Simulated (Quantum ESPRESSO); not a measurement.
# GaN (F-43m): functionals and potentials for phonons

How much do the vibrations of GaN (F-43m) move from one level of theory to another?

Method: DFT LDA, scalar-relativistic, plane waves, PseudoDojo norm-conserving pseudopotentials, in Quantum ESPRESSO 7.5.

### Step 1. Set-up

It takes space group F-43m (No. 216, cubic). The conventional cell has a = 4.507 Å, b = 4.507 Å, c = 4.507 Å, α = 90.00°, β = 90.00°, γ = 90.00°. Ga has 4 N at 1.95 Å nearest. Nearest to N lie 4 Ga at 1.95 Å. Farther neighbours and most contacts between anions are not listed.

Structure file:

```cif
data_structure
_symmetry_space_group_name_H-M 'F-43m'
_symmetry_Int_Tables_number 216
_cell_length_a 4.5070
_cell_length_b 4.5070
_cell_length_c 4.5070
_cell_angle_alpha 90.000
_cell_angle_beta 90.000
_cell_angle_gamma 90.000
_cell_volume 91.55
loop_
_atom_site_label
_atom_site_type_symbol
_atom_site_symmetry_multiplicity
_atom_site_Wyckoff_symbol
_atom_site_fract_x
_atom_site_fract_y
_atom_site_fract_z
_atom_site_occupancy
Ga1 Ga 4 a 0.00000 0.00000 0.00000 1
N1 N 4 c 0.75000 0.25000 0.75000 1
```

### Step 2. A first look

A cheap run with smearing and empty bands tells whether the crystal has a gap, which decides between fixed occupations and smearing later on.

Input file probe.in:

```
&control
   calculation = 'scf'
   prefix = 'x'
   outdir = './tmp'
   pseudo_dir = './pseudo'
   tprnfor = .true.
   tstress = .true.
   verbosity = 'high'
/
&system
   ibrav = 0
   nat = 2
   ntyp = 2
   ecutwfc = 84.0
   occupations = 'smearing'
   smearing = 'gaussian'
   degauss = 0.01
/
&electrons
   conv_thr = 1.0d-07
   mixing_beta = 0.7
   electron_maxstep = 100
/
ATOMIC_SPECIES
 Ga     69.7230  Ga.upf
 N      14.0070  N.upf
CELL_PARAMETERS angstrom
    -2.253500610    0.000000000    2.253500610
     0.000000000    2.253500610    2.253500610
    -2.253500610    2.253500610    0.000000000
ATOMIC_POSITIONS crystal
 Ga     0.000000000   0.000000000   0.000000000
 N      0.750000000   0.750000000   0.750000000
K_POINTS automatic
 8 8 8 0 0 0
```

Started as:

```sh
> OMP_NUM_THREADS=1 mpirun -n 4 pw.x -nk 4 -in probe.in > probe.out
```

Output:

```text
[banners, grids, parts of the stress and lines that vanish by symmetry left out]
Program PWSCF v.7.5
     Message from routine setup:
     using ibrav=0 with symmetry is DISCOURAGED, use correct ibrav instead
[...]
kinetic-energy cutoff     =      84.0000  Ry
     charge density cutoff     =     336.0000  Ry
     scf convergence threshold =      1.0E-07
[...]
Exchange-correlation= SLA  PW   NOGX NOGC
                           (   1   4   0   0   0   0   0)
[...]
24 Sym. Ops. (no inversion) found
[...]
(     0          1          0      )
                  (     0          0          1      )
[...]
(  0.0000000  1.0000000  0.0000000 )
                  ( -0.0000000 -0.0000000  1.0000000 )
[...]
(     1          0         -1      )
                  (     0          0         -1      )
[...]
(  0.0000000  1.0000000  0.0000000 )
[...]
(    -1          0          1      )
                  (    -1          0          0      )
[...]
( -0.0000000 -0.0000000  1.0000000 )
                  (  0.0000000 -1.0000000 -0.0000000 )
[...]
number of k points=    29  Gaussian smearing, width (Ry)=  0.0100
[...]
End of self-consistent calculation
[...]
the Fermi energy is    11.2208 ev
!    total energy              =    -173.54813318 Ry
[...]
convergence has been achieved in   8 iterations
[...]
atom    1 type  1   force =     0.00000000    0.00000000   -0.00000000
     atom    2 type  2   force =     0.00000000    0.00000000   -0.00000000
[...]
Total force =     0.000000     Total SCF correction =     0.000000
[...]
total   stress  (Ry/bohr**3)                   (kbar)     P=      -67.44
[...]
XML data file, charge density, pseudopotentials, collected wavefunctions

   JOB DONE.
```

The job ended after 3.8 s (4 MPI ranks of Arm Neoverse V1, shared host).

Numbers from this step:

| Property | Result |
| --- | --- |
| volume per atom | 11.44 Å³ |
| pressure | -6.744 GPa |
| gap on the k-mesh | 1.769 eV |

A gap of 1.8 eV opens on this mesh, so the crystal is taken as an insulator; the start stands at -6.7 GPa.

### Step 3. Relaxing the cell and atoms

The relaxation runs at a cutoff a fifth above that of the response, since stress converges more slowly with the basis than frequencies do. Forces and stress are brought to rest with tight thresholds.

Input file relax.in:

```
&control
   calculation = 'vc-relax'
   prefix = 'x'
   outdir = './tmp'
   pseudo_dir = './pseudo'
   tprnfor = .true.
   tstress = .true.
   forc_conv_thr = 2.0d-05
   etot_conv_thr = 1.0d-07
   nstep = 40
/
&system
   ibrav = 0
   nat = 2
   ntyp = 2
   ecutwfc = 101
   occupations = 'fixed'
   nbnd = 11
/
&electrons
   conv_thr = 1.0d-11
   mixing_beta = 0.7
   electron_maxstep = 100
/
&ions
/
&cell
   press_conv_thr = 0.2
/
ATOMIC_SPECIES
 Ga     69.7230  Ga.upf
 N      14.0070  N.upf
CELL_PARAMETERS angstrom
    -2.253500610    0.000000000    2.253500610
     0.000000000    2.253500610    2.253500610
    -2.253500610    2.253500610    0.000000000
ATOMIC_POSITIONS crystal
 Ga     0.000000000   0.000000000   0.000000000
 N      0.750000000   0.750000000   0.750000000
K_POINTS automatic
 10 10 10 0 0 0
```

Started as:

```sh
> OMP_NUM_THREADS=1 mpirun -n 4 pw.x -nk 4 -in relax.in > relax.out
```

Output:

```text
[banners, grids, parts of the stress and lines that vanish by symmetry left out]
[banner, memory and clock lines left out]
Program PWSCF v.7.5

[...]
kinetic-energy cutoff     =     101.0000  Ry
     charge density cutoff     =     404.0000  Ry
     scf convergence threshold =      1.0E-11
[...]
energy convergence thresh.=      1.0E-07
     force convergence thresh. =      2.0E-05
     press convergence thresh. =      2.0E-01
     Exchange-correlation= SLA  PW   NOGX NOGC
                           (   1   4   0   0   0   0   0)
[...]
24 Sym. Ops. (no inversion) found
[...]
number of k points=    47
[...]
End of self-consistent calculation
[...]
highest occupied, lowest unoccupied level (ev):    10.2216   11.9913
!    total energy              =    -173.54819754 Ry
[...]
convergence has been achieved in  14 iterations
[...]
atom    1 type  1   force =     0.00000000    0.00000000    0.00000000
     atom    2 type  2   force =    -0.00000000   -0.00000000   -0.00000000
     Total force =     0.000000     Total SCF correction =     0.000000
[...]
total   stress  (Ry/bohr**3)                   (kbar)     P=      -67.78
[...]
number of bfgs steps    =   0
[...]
CELL_PARAMETERS (angstrom)
[...]
ATOMIC_POSITIONS (crystal)
Ga               0.0000000000        0.0000000000        0.0000000000
N                0.7500000000        0.7500000000        0.7500000000
[...]
New effective cutoffs (rho, wfc):  412.17  103.35
[...]
End of self-consistent calculation
[...]
highest occupied, lowest unoccupied level (ev):    10.7917   12.7918
!    total energy              =    -173.54950220 Ry
[...]
convergence has been achieved in   8 iterations
[...]
atom    1 type  1   force =     0.00000000    0.00000000    0.00000000
     atom    2 type  2   force =    -0.00000000    0.00000000   -0.00000000
     Total force =     0.000000     Total SCF correction =     0.000000
[...]
total   stress  (Ry/bohr**3)                   (kbar)     P=       -2.92
[...]
number of bfgs steps    =   1
[...]
CELL_PARAMETERS (angstrom)
[...]
ATOMIC_POSITIONS (crystal)
Ga              -0.0000000000        0.0000000000       -0.0000000000
N                0.7500000000        0.7500000000        0.7500000000
[...]
New effective cutoffs (rho, wfc):  412.60  103.46
[...]
End of self-consistent calculation
[...]
highest occupied, lowest unoccupied level (ev):    10.8174   12.8277
!    total energy              =    -173.54950433 Ry
[...]
convergence has been achieved in   8 iterations
[...]
atom    1 type  1   force =    -0.00000000    0.00000000   -0.00000000
     atom    2 type  2   force =     0.00000000   -0.00000000    0.00000000
     Total force =     0.000000     Total SCF correction =     0.000000
[...]
total   stress  (Ry/bohr**3)                   (kbar)     P=        0.19
[...]
number of bfgs steps    =   2
[...]
small trust_radius: resetting bfgs history
[...]
CELL_PARAMETERS (angstrom)
[...]
ATOMIC_POSITIONS (crystal)
Ga              -0.0000000000        0.0000000000       -0.0000000000
N                0.7500000000        0.7500000000        0.7500000000
[...]
New effective cutoffs (rho, wfc):  412.57  103.45
[...]
End of self-consistent calculation
[...]
highest occupied, lowest unoccupied level (ev):    10.8158   12.8255
!    total energy              =    -173.54950434 Ry
[...]
convergence has been achieved in   6 iterations
[...]
atom    1 type  1   force =    -0.00000000   -0.00000000   -0.00000000
     atom    2 type  2   force =     0.00000000    0.00000000   -0.00000000
     Total force =     0.000000     Total SCF correction =     0.000000
[...]
total   stress  (Ry/bohr**3)                   (kbar)     P=       -0.01
[...]
bfgs converged in   4 scf cycles and   3 bfgs steps
[...]
End of BFGS Geometry Optimization
     Final enthalpy           =    -173.5495043427 Ry
     File ./tmp/x.bfgs deleted, as requested
[...]
CELL_PARAMETERS (angstrom)
[...]
ATOMIC_POSITIONS (crystal)
Ga              -0.0000000000        0.0000000000       -0.0000000000
N                0.7500000000        0.7500000000        0.7500000000
[...]
Final scf calculation at the relaxed structure.
[...]
kinetic-energy cutoff     =     101.0000  Ry
     charge density cutoff     =     404.0000  Ry
     scf convergence threshold =      1.0E-13
[...]
press convergence thresh. =      2.0E-01
     Exchange-correlation= SLA  PW   NOGX NOGC
                           (   1   4   0   0   0   0   0)
[...]
24 Sym. Ops. (no inversion) found
[...]
number of k points=    47
[...]
End of self-consistent calculation
[...]
highest occupied, lowest unoccupied level (ev):    10.8158   12.8255
!    total energy              =    -173.54949725 Ry
[...]
convergence has been achieved in  16 iterations
[...]
atom    1 type  1   force =    -0.00000000    0.00000000   -0.00000000
     atom    2 type  2   force =     0.00000000    0.00000000    0.00000000
     Total force =     0.000000     Total SCF correction =     0.000000
[...]
total   stress  (Ry/bohr**3)                   (kbar)     P=        0.04
[...]
XML data file, charge density, pseudopotentials, collected wavefunctions
```

Elapsed: 33 s, on 4 MPI ranks.

Relaxation path:

```csv
step,energy less that of the first step (eV),largest force (eV/Å),pressure (GPa),volume (Å³)
1,0.0000,0.0000,-6.78,22.89
2,-0.0178,0.0000,-0.29,22.11
3,-0.0178,0.0000,0.02,22.07
4,-0.0178,0.0000,0.00,22.07
5,-0.0177,0.0000,0.00,22.07
```

```csv
"conventional cell, symmetrised",before,after,change
a (Å),4.507,4.453,-1.2 %
b (Å),4.507,4.453,-1.2 %
c (Å),4.507,4.453,-1.2 %
volume (Å³/atom),11.44,11.04,-3.6 %
```

The relaxed structure:

```xyz
2
Lattice="-2.2265 0.0000 2.2265 0.0000 2.2265 2.2265 -2.2265 2.2265 0.0000" Properties=species:S:1:pos:R:3 pbc="T T T"
Ga    0.0000    0.0000    0.0000
N    -3.3397    3.3397    3.3397
```

The last row of the table of steps is pw.x's closing run on a basis chosen anew for the final cell, so its energy can jump.

This step gave:

```yaml
volume_per_atom: 11.04 Å³
pressure: 0.004 GPa
gap_on_the_k_mesh: 2.010 eV
```

The volume changes by -3.6 % from the cell with which this run began.

### Step 4. Ground state

Perturbation theory inherits every error of the wavefunctions, so the threshold is set near the limit of the arithmetic. With a gap, occupations are fixed, which also allows the response to an electric field.

Input file scf.in:

```
&control
   calculation = 'scf'
   prefix = 'x'
   outdir = './tmp'
   pseudo_dir = './pseudo'
   tprnfor = .true.
   tstress = .true.
/
&system
   ibrav = 0
   nat = 2
   ntyp = 2
   ecutwfc = 84.0
   occupations = 'fixed'
   nbnd = 11
/
&electrons
   conv_thr = 1.0d-12
   mixing_beta = 0.7
   electron_maxstep = 100
/
ATOMIC_SPECIES
 Ga     69.7230  Ga.upf
 N      14.0070  N.upf
CELL_PARAMETERS angstrom
    -2.226472963    0.000000000    2.226472963
     0.000000000    2.226472963    2.226472963
    -2.226472963    2.226472963    0.000000000
ATOMIC_POSITIONS crystal
 Ga     0.000000000   0.000000000   0.000000000
 N      0.750000000   0.750000000   0.750000000
K_POINTS automatic
 12 12 12 0 0 0
```

Started as:

```sh
> OMP_NUM_THREADS=1 mpirun -n 4 pw.x -nk 4 -in scf.in > scf.out
```

Output:

```text
[banners, grids, parts of the stress and lines that vanish by symmetry left out]
[banner, memory and clock lines left out]
Program PWSCF v.7.5

[...]
kinetic-energy cutoff     =      84.0000  Ry
     charge density cutoff     =     336.0000  Ry
     scf convergence threshold =      1.0E-12
[...]
Exchange-correlation= SLA  PW   NOGX NOGC
                           (   1   4   0   0   0   0   0)
[...]
24 Sym. Ops. (no inversion) found
[...]
number of k points=    72
[...]
End of self-consistent calculation
[...]
highest occupied, lowest unoccupied level (ev):    10.8158   12.8255
!    total energy              =    -173.54946738 Ry
[...]
convergence has been achieved in  13 iterations
[...]
atom    1 type  1   force =     0.00000000    0.00000000    0.00000000
     atom    2 type  2   force =    -0.00000000   -0.00000000    0.00000000
     Total force =     0.000000     Total SCF correction =     0.000000
[...]
total   stress  (Ry/bohr**3)                   (kbar)     P=        0.08
[...]
XML data file, charge density, pseudopotentials, collected wavefunctions
```

It took 9.5 s on 4 MPI ranks; 38 s of CPU time.

Numbers from this step:

| Property | Result |
| --- | --- |
| pressure | 0.008 GPa |

The cell stands at 0.008 GPa, close enough for phonons.

[end of part 1 of 4]

[Host names and launcher messages were left out of these logs when they were recorded.]

[Logs are printed without paths, hosts, clocks, repeated set-up lines and the standing remarks that a program may print on its own settings, such as how far it seeks lower states.]

[Hosts, paths, dates, database ids (printed as entryN), source tags and the programs' standing remarks are cut or masked in the printed files.]
